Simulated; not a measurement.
# AlFe3C: parallel and opposed starts, part 2 of 2

A self-consistent run ends on one state, which hangs on the start. Several orders of AlFe3C are therefore started and their energies compared.

Plane-wave spin-polarised DFT; first run at PBEsol; each input names its own settings.

So far, largest site moment (μB): step 2 (run 1 (ferro +++)) 1.01; step 3 (start 2: ferri ++−) 1.01; step 4 (run 3 (antiferro q=(0,0,1/2) +−+−−+)) 0.871.

## (5) Run 4 (antiferro q=(0,1/2,1/2) +−+−+−)

Level of this step: PBEsol; plane-wave spin-polarised DFT, collinear, PAW, self-consistent single point; PAW set soft_1.

The density is converged from the given moments; the state reached depends on that start.

The cell is doubled to 10 atoms to hold this order.

This run holds the same structure in another cell (b 3.790 → 7.580 Å, c 7.580 → 5.360 Å, α 90.0 → 45.0°).

The input, input.yaml:

```yaml
crystal:
  lattice:
    - [3.78977536, 0.0, 0.0]
    - [0.0, 7.57955072, 0.0]
    - [0.0, 3.78977536, 3.78977536]
  atoms:
    - { symbol: Al, position: [0.0, 0.0, 0.0] }
    - { symbol: Al, position: [0.0, 0.5, 0.0] }
    - { symbol: Fe, position: [0.0, 0.0, 0.5], spin: 2.8 }
    - { symbol: Fe, position: [0.0, 0.5, 0.5], spin: -2.8 }
    - { symbol: Fe, position: [0.5, 0.25, 0.0], spin: 2.8 }
    - { symbol: Fe, position: [0.5, 0.75, 0.0], spin: -2.8 }
    - { symbol: Fe, position: [0.5, 0.75, 0.5], spin: 2.8 }
    - { symbol: Fe, position: [0.5, 0.25, 0.5], spin: -2.8 }
    - { symbol: C, position: [0.5, 0.0, 0.5] }
    - { symbol: C, position: [0.5, 0.5, 0.5] }
magnetization:
  spin_polarized: true
kpoints:
  mp_grid: { grid: [10, 5, 10] }
hamiltonian:
  xc: pbesol
  pseudopotentials: { kind: paw, paw: { folder: soft_1 }, xc_functional: pbe }
scf:
  occupations: { method: fermi_dirac, width: 0.1 }
  lower_state_search: "off"
checkpoint:
  write: ground.run
  compress: false
  write_wavefunctions: false
  write_every: 100000
```

Run with:

```sh
dft run input.yaml --threads 4 --pin off --max-ram 8192MiB --backend cpu --events-out ev --progress --plain --runs-dir out
```

Numbers of over 12 decimals in the logs are rounded to 6 here.

The program printed:

```text
[...]
Crystal: 10 atoms, lattice volume = 108.861 Å³
Basis set: ecut = 420 eV, 2101 PW (Γ)
Bands: 77, of which v1, the nominal top of the filled ones, is band 55 counted from 1 (54 counted from 0)
Symmetry: 4 space group operations
[...]
k-points: 108 of 500 (time reversal used)
[...]
Starting moments: Σ|m| = 16.8 μB on 6 of 10 sites
[...]
Free energy (F): -28237.737041 eV
[...]
Internal energy: -28237.361645 eV  (E = F + TS)
E sigma→0 (E₀):  -28237.549343 eV
Entropy (-TS):   -0.375395 eV (-37.540 meV/atom)
Fermi energy:    15.151847 eV
[...]
[key lines of the parts left out:]
SCF converged after 25 iterations
Magnetization: 0.0000 μB (55.0000 up, 55.0000 down)
```

Wall time 76 s (4 threads of Arm Neoverse V1, shared host); peak memory 1.2 GiB; 4.9 min of CPU time.

The run ends antiferromagnetic, with moments up to 1.19 μB, 9.90 meV an atom above the first run in free energy.

## (6) Order 5, typed as antiferro q=(0,0,1/2) +−+−+−

The density is converged from the given moments; the state reached depends on that start.

The cell is doubled to 10 atoms to hold this order.

input.yaml, the sections that differ from step 5:

```yaml
crystal:
  lattice:
    - [3.78977536, 0.0, 0.0]
    - [0.0, 3.78977536, 0.0]
    - [0.0, 0.0, 7.57955072]
  atoms:
    - { symbol: Al, position: [0.0, 0.0, 0.0] }
    - { symbol: Al, position: [0.0, 0.0, 0.5] }
    - { symbol: Fe, position: [0.0, 0.5, 0.25], spin: 2.8 }
    - { symbol: Fe, position: [0.0, 0.5, 0.75], spin: -2.8 }
    - { symbol: Fe, position: [0.5, 0.5, 0.0], spin: 2.8 }
    - { symbol: Fe, position: [0.5, 0.5, 0.5], spin: -2.8 }
    - { symbol: Fe, position: [0.5, 0.0, 0.25], spin: 2.8 }
    - { symbol: Fe, position: [0.5, 0.0, 0.75], spin: -2.8 }
    - { symbol: C, position: [0.5, 0.5, 0.25] }
    - { symbol: C, position: [0.5, 0.5, 0.75] }
kpoints:
  mp_grid: { grid: [10, 10, 5] }
# magnetization, hamiltonian, scf, checkpoint: as in step 5
```

The program printed:

```text
[...]
Crystal: 10 atoms, lattice volume = 108.861 Å³
Basis set: ecut = 420 eV, 2089 PW (Γ)
Bands: 77, of which v1, the nominal top of the filled ones, is band 55 counted from 1 (54 counted from 0)
Symmetry: 8 space group operations
[...]
k-points: 63 of 500 (time reversal used)
[...]
Starting moments: Σ|m| = 16.8 μB on 6 of 10 sites
[...]
Free energy (F): -28237.723910 eV
[...]
Internal energy: -28237.339416 eV  (E = F + TS)
E sigma→0 (E₀):  -28237.531663 eV
Entropy (-TS):   -0.384493 eV (-38.449 meV/atom)
Fermi energy:    15.158495 eV
[...]
[key lines of the parts left out:]
SCF converged after 31 iterations
Magnetization: 0.0000 μB (55.0000 up, 55.0000 down)
```

Elapsed: 51 s, on 4 threads; peak memory 0.85 GiB; 3.4 min of CPU time.

The run ends antiferromagnetic, with moments up to 1.04 μB, 11.2 meV an atom above the first run in free energy.

## (7) The states side by side

Lowest of the starts tried; no proof of the ground state; «order kept» is no where a typed moment turned over or fell under 0.15 μB. Ranking, by row:

```csv
typed order,final state,order kept,energy over the lowest (meV an atom),energy (meV a magnetic atom),largest moment (μB),net moment (μB a cell),atoms
ferro +++,ferromagnetic,yes,0,0,1.008,3.031,5
ferri ++-,ferromagnetic,no,0,0,1.008,3.031,5
"antiferro q=(0,1/2,1/2) +-+-+-",antiferromagnetic,yes,9.904,16.51,1.195,0,10
"antiferro q=(0,0,1/2) +-+-+-",antiferromagnetic,yes,11.22,18.7,1.039,0,10
"antiferro q=(0,0,1/2) +-+--+",antiferromagnetic,yes,11.57,19.28,0.871,0,10
```

## (8) Do the couplings give these energies?

Couplings from a run on the lowest state (constrained moments), the nearest shells, then any above a tenth of the largest J:

```csv
pair,distance (Å),mean J (meV),range within the shell (meV)
Fe–Fe,2.68,4.72,0
Fe–Fe,3.79,-0.649,0.43
Fe–Fe,4.64,0.269,0
Fe–Fe,5.36,-1.04,2.2
Fe–Fe,5.99,0.0778,0
Fe–Fe,6.56,0.0182,0
Fe–Fe,7.09,0.143,0
Fe–Fe,7.58,-0.110,0.31
```

With E = −Σ J e·e over ordered pairs, summed pair by pair out to 8.04 Å, the orders cost (meV a magnetic atom):

```csv
typed order,self-consistent,from the couplings
ferro +++,0.0,0.0
"antiferro q=(0,1/2,1/2) +-+-+-",16.5,24.1
"antiferro q=(0,0,1/2) +-+-+-",18.7,17.6
"antiferro q=(0,0,1/2) +-+--+",19.3,36.5
```

## (9) Results

```json
{
  "lowest state found": "ferromagnetic (typed ferro +++)",
  "largest site moment in that state": "1.01 μB",
  "net moment a cell in that state": "3.03 μB",
  "next state": "antiferromagnetic, 16.5 meV a magnetic atom higher"
}
```

In words: Of the runs that finished, the ferromagnetic state from the start «ferro +++» lies lowest, with moments up to 1.01 μB, 17 meV a magnetic atom below the next, an antiferromagnetic state. 1 of 5 starts lost or turned typed moments, so their energies belong to the state reached, not the one typed. The couplings rank the orders otherwise than the self-consistent runs; why was not tested. These are free energies at a smearing of 0.1 eV; extrapolated to zero width the step to the next state is 20.9 meV a magnetic atom.

Caveats: Only free energies at a smearing of 0.1 eV are compared; with states at the Fermi level the differences shift at zero width. Only 4 distinct collinear end states were compared; further patterns, canted and longer-period orders are not in the ranking. The cell is a computed entry of a database, at its computed volume; whether it is the phase that this substance takes at low temperature was not checked, so the results belong to this structure alone. The program's own search for lower states was off in the run that this rests on.

[Logs and program files are shortened in this print: banners, set-up blocks, solver, clock and traceback lines can be left out without a mark of their own.]

[Logs are printed without paths, hosts, clocks, repeated set-up lines and the standing remarks that a program may print on its own settings, such as how far it seeks lower states.]

[Hosts, paths, dates, database ids (printed as entryN), source tags and the programs' standing remarks are cut or masked in the printed files.]

[Where a cell is said to come from a database of computed structures, the database is the Materials Project.]
